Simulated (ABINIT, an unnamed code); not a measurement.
An input for ABINIT 10.8.3 (Rb2SiF6 (Fm-3m)):

```
acell 3*1.0 Angstrom
rprim 
  -0.000000000000 4.176641685600 4.176641685600
  4.176641685600 -0.000000000000 4.176641685600
  4.176641685600 4.176641685600 -0.000000000000
ntypat 3
znucl 37 14 9
natom 9
typat 1 1 2 3 3 3 3 3 3
xred 
  0.750000000000 0.750000000000 0.750000000000
  0.250000000000 0.250000000000 0.250000000000
  0.000000000000 0.000000000000 0.000000000000
  0.796226170000 0.203773830000 0.796226170000
  0.203773830000 0.203773830000 0.796226170000
  0.796226170000 0.796226170000 0.203773830000
  0.203773830000 0.796226170000 0.203773830000
  0.203773830000 0.796226170000 0.796226170000
  0.796226170000 0.203773830000 0.203773830000
pp_dirpath "pseudos"
pseudos "Rb.upf, Si.upf, F.upf"
ecut 36
ngkpt 4 4 4
nshiftk 1
shiftk 0 0 0
kptopt 1
chksymbreak 0
iscf -2
irdden 1
istwfk *1
nband 140
nbdbuf 12
tolwfr 1e-09
nstep 60
prtvol 0
indata_prefix "in"
outdata_prefix "out"
tmpdata_prefix "tmp"
```

```sh
OMP_NUM_THREADS=1 mpirun -n 4 abinit run.abi > log
```

Question: Estimate wall time and host memory on 4 MPI ranks of Intel Xeon Platinum 8259CL at 2.50GHz (Skylake/Cascade Lake), shared host.

It took 3.2 min; on shared hardware allow 97 s to 6.5 min. Peak host memory was 0.63 GiB.

[Paths, hosts, dates, memory and timing lines, banners, echoed tables and standing remarks are left out of the program output.]

[Logs are printed without paths, hosts, clocks, repeated set-up lines and the standing remarks that a program may print on its own settings, such as how far it seeks lower states.]

[Runs of the session that timed out or met a known fault of the program may be left out.]

[Hosts, paths, dates, database ids (printed as entryN), source tags and the programs' standing remarks are cut or masked in the printed files.]

[G0W0 gaps are taken among the corrected bands and points alone; a level outside them can change the order at an edge.]

[Where the unnamed code stands beside ABINIT at settings called matched, ABINIT's density can come from a denser mesh and the files from another edition; pairs whose starting gaps differed by over 0.03 eV were left out, so agreement reads better than it is.]
